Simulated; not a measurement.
# Ti3AlC (Pm-3m): following an unstable mode, part 2 of 2

Wanted: the energy along a soft mode of Ti3AlC (Pm-3m) and the structure at the end.

DFT PBEsol, scalar-relativistic, plane waves, PAW; PAW set soft_1.

So far, highest frequency on the path or at a solved wavevector (cm⁻¹): step 2 (phonons on a q mesh) 709. Also lowest frequency on the path (cm⁻¹): step 2 -21.1.

## 3. The mode frozen in, largest atomic shift 0 Å

The mode followed lies at q = (0, -0.5, -0.5) with frequency 21.1i cm⁻¹, the softest among the wavevectors solved. At small amplitude the distorted cell has space group no. 127 by a symmetry search on the positions. The undistorted cell that holds it gives the zero of energy on the same k mesh.

System of this step: Ti3AlC. It takes space group Pm-3m (No. 221, cubic). Conventional cell: a = 4.140 Å, b = 4.140 Å, c = 4.140 Å, α = 90.00°, β = 90.00°, γ = 90.00°. Ti has 2 C at 2.07 Å and 4 Al at 2.93 Å and 8 Ti at 2.93 Å nearest. Nearest to Ti lie 2 C at 2.07 Å and 4 Al at 2.93 Å and 8 Ti at 2.93 Å. Al has 12 Ti at 2.93 Å nearest. Nearest to C lie 6 Ti at 2.07 Å. Farther neighbours are not listed.

input.yaml

```yaml
crystal:
  lattice:
    - [-4.1399182765, 0.0, 0.0]
    - [0.0, -4.1399182765, -4.1399182765]
    - [0.0, -4.1399182765, 4.1399182765]
  atoms:
    - { symbol: Ti, position: [0.5, 0.25, 0.25] }
    - { symbol: Ti, position: [0.5, 0.75, 0.75] }
    - { symbol: Ti, position: [0.5, 0.75, 0.25] }
    - { symbol: Ti, position: [0.5, 0.25, 0.75] }
    - { symbol: Ti, position: [0.0, 0.0, 0.5] }
    - { symbol: Ti, position: [0.0, 0.5, 0.0] }
    - { symbol: Al, position: [1.0, 0.0, 0.0] }
    - { symbol: Al, position: [1.0, 0.5, 0.5] }
    - { symbol: C, position: [0.5, 0.0, 0.5] }
    - { symbol: C, position: [0.5, 0.5, 0.0] }
kpoints:
  mp_grid: { grid: [8, 6, 6] }
hamiltonian:
  xc: pbesol
  pseudopotentials: { kind: paw, paw: { folder: soft_1 }, xc_functional: pbe }
scf:
  occupations: { method: methfessel_paxton, width: 0.2 }
output:
  forces: true
  stress: true
  eigenvalues: true
```

The run is started by

```bash
> dft run input.yaml --threads 4 --pin off --max-ram 10240MiB --backend cpu --events-out ev --progress --plain --runs-dir out
```

Numbers of over 12 decimals in the logs are rounded to 6 here.

The log of the run:

```text
[...]
Crystal: 10 atoms, lattice volume = 141.907 Å³
Basis set: ecut = 420 eV, 2729 PW (Γ), exchange–correlation on 60×80×80 points (8 copies of the dense FFT grid, shifted against one another)
Bands: 53, of which v1, the nominal top of the filled ones, is band 43 counted from 1 (42 counted from 0)
Symmetry: 32 space group operations
[...]
k-points: 50 of 288
[...]
k-point 0: bands = [... 39 lower, 10.9495, 10.9495, 10.9498, 12.6462, 12.6462, 12.9830, 12.9830, 13.4610, ... 6 higher]
  k-point 1: bands = [... 39 lower, 11.0178, 11.0306, 11.0866, 12.4611, 12.7136, 12.7489, 13.0262, 13.6888, ... 6 higher]
  k-point 2: bands = [... 39 lower, 11.0457, 11.2650, 11.3815, 12.0569, 12.2792, 12.8977, 13.1617, 13.4520, ... 6 higher]
  k-point 49: bands = [... 39 lower, 10.8944, 12.6466, 12.6466, 12.6469, 12.6469, 12.9823, 12.9823, 12.9826, ... 6 higher]
[key lines of the parts left out:]
SCF converged after 8 iterations
Free energy (F): -16392.290796 eV
Fermi energy:    12.516530 eV
P = ⅓ Tr σ = -0.0052 GPa (-0.052 kbar)
```

Wall time 5.6 s (4 threads of Arm Neoverse V2, shared host); peak memory 0.66 GiB.

Numbers from this step:

```
pressure                         : -0.005213 GPa
energy from the undistorted cell : 0 meV/atom
```

The run ends at a pressure of -0.01 GPa.

## 4. The mode frozen in, largest atomic shift 0.04 Å

The atoms are moved along the unstable eigenvector, the largest shift by 0.04 Å, with the cell fixed.

input.yaml, the sections that differ from step 3:

```yaml
crystal:
  lattice:
    - [-4.1399182765, 0.0, 0.0]
    - [0.0, -4.1399182765, -4.1399182765]
    - [0.0, -4.1399182765, 4.1399182765]
  atoms:
    - { symbol: Ti, position: [0.5, 0.2548310132, 0.2548310132] }
    - { symbol: Ti, position: [0.5, 0.7451689868, 0.7451689868] }
    - { symbol: Ti, position: [0.5, 0.7548310132, 0.2451689868] }
    - { symbol: Ti, position: [0.5, 0.2451689868, 0.7548310132] }
    - { symbol: Ti, position: [0.0, 0.0, 0.5] }
    - { symbol: Ti, position: [0.0, 0.5, 0.0] }
    - { symbol: Al, position: [1.0, 0.0, 0.0] }
    - { symbol: Al, position: [1.0, 0.5, 0.5] }
    - { symbol: C, position: [0.5, 0.0, 0.5] }
    - { symbol: C, position: [0.5, 0.5, 0.0] }
# kpoints, hamiltonian, scf, output: as in step 3
```

The log of the run:

```text
[...]
Crystal: 10 atoms, lattice volume = 141.907 Å³
Basis set: ecut = 420 eV, 2729 PW (Γ), exchange–correlation on 60×80×80 points (8 copies of the dense FFT grid, shifted against one another)
Bands: 53, of which v1, the nominal top of the filled ones, is band 43 counted from 1 (42 counted from 0)
Symmetry: 16 space group operations
[...]
k-points: 50 of 288
[...]
k-point 0: bands = [... 39 lower, 10.9488, 10.9488, 10.9569, 12.6440, 12.6440, 12.9821, 12.9821, 13.4583, ... 6 higher]
  k-point 1: bands = [... 39 lower, 11.0171, 11.0300, 11.0889, 12.4591, 12.7115, 12.7457, 13.0267, 13.6853, ... 6 higher]
  k-point 2: bands = [... 39 lower, 11.0450, 11.2643, 11.3807, 12.0555, 12.2752, 12.8957, 13.1665, 13.4498, ... 6 higher]
  k-point 49: bands = [... 39 lower, 10.8957, 12.6213, 12.6213, 12.6461, 12.6461, 12.9787, 12.9787, 12.9813, ... 6 higher]
[key lines of the parts left out:]
SCF converged after 8 iterations
Free energy (F): -16392.290932 eV
Fermi energy:    12.512109 eV
P = ⅓ Tr σ = -0.0155 GPa (-0.155 kbar)
```

It took 5.6 s on 4 threads; peak memory 0.66 GiB.

Numbers from this step:

- pressure: -0.01553 GPa
- energy from the undistorted cell: -0.005 meV/atom

The energy, extrapolated to zero smearing, is -0.01 meV/atom against the undistorted cell.

The run ends at a pressure of -0.02 GPa, with forces up to 1.0e-3 eV/Å.

## 5. Energy along the mode, all amplitudes (two of the runs are shown above)

An imaginary frequency means negative curvature, so the energy should fall and then rise again as anharmonic terms take over.

Numbers from this step:

| Item | Value |
| --- | --- |
| depth at the lowest point sampled | 0.005 meV/atom |
| largest atomic shift at that point | 0.04 Å |

The energy from the parent by largest atomic shift:

| largest atomic shift (Å) | energy from the parent (meV/atom) |
| --- | --- |
| 0.0000 | 0 |
| 0.0400 | -0.005 |
| 0.0800 | 0.045 |
| 0.1400 | 0.708 |
| 0.2200 | 4.97 |

Displacement at unit largest shift by atom:

| atom | x (Å) | y (Å) | z (Å) | size |
| --- | --- | --- | --- | --- |
| Ti1 | 0.00 | -1.00 | 0.00 | 1.00 |
| Ti2 | 0.00 | 1.00 | 0.00 | 1.00 |
| Ti3 | 0.00 | 0.00 | -1.00 | 1.00 |
| Ti4 | 0.00 | 0.00 | 1.00 | 1.00 |
| Ti5 | 0.00 | 0.00 | 0.00 | 0.00 |
| Ti6 | 0.00 | 0.00 | 0.00 | 0.00 |
| Al7 | 0.00 | 0.00 | 0.00 | 0.00 |
| Al8 | 0.00 | 0.00 | 0.00 | 0.00 |
| C9 | 0.00 | 0.00 | 0.00 | 0.00 |
| C10 | 0.00 | 0.00 | 0.00 | 0.00 |

## 6. Summary of results

```yaml
unstable_mode_of_the_parent: q = (0, -0.5, -0.5), 21i cm⁻¹
depth_at_the_lowest_point_sampled: 0.005 meV/atom
largest_atomic_shift_at_that_point: 0.04 Å
```

What this shows: Freezing this pattern in gains under 0.02 meV/atom on the steps tried, so a well, if there is one, is too shallow to show. With no gap, or one that is small against the smearing, the frequencies hang on the k mesh and the smearing, most of all near Kohn anomalies. The phonon runs are without spin polarisation, although the cell has an odd electron count. The PAW files were made for PBE and serve the other functionals too. These are harmonic frequencies at zero temperature: anharmonic shifts, linewidths and thermal expansion are left out.

[Logs are printed without paths, hosts, clocks, repeated set-up lines and the standing remarks that a program may print on its own settings, such as how far it seeks lower states.]

[Hosts, paths, dates, database ids (printed as entryN), source tags and the programs' standing remarks are cut or masked in the printed files.]
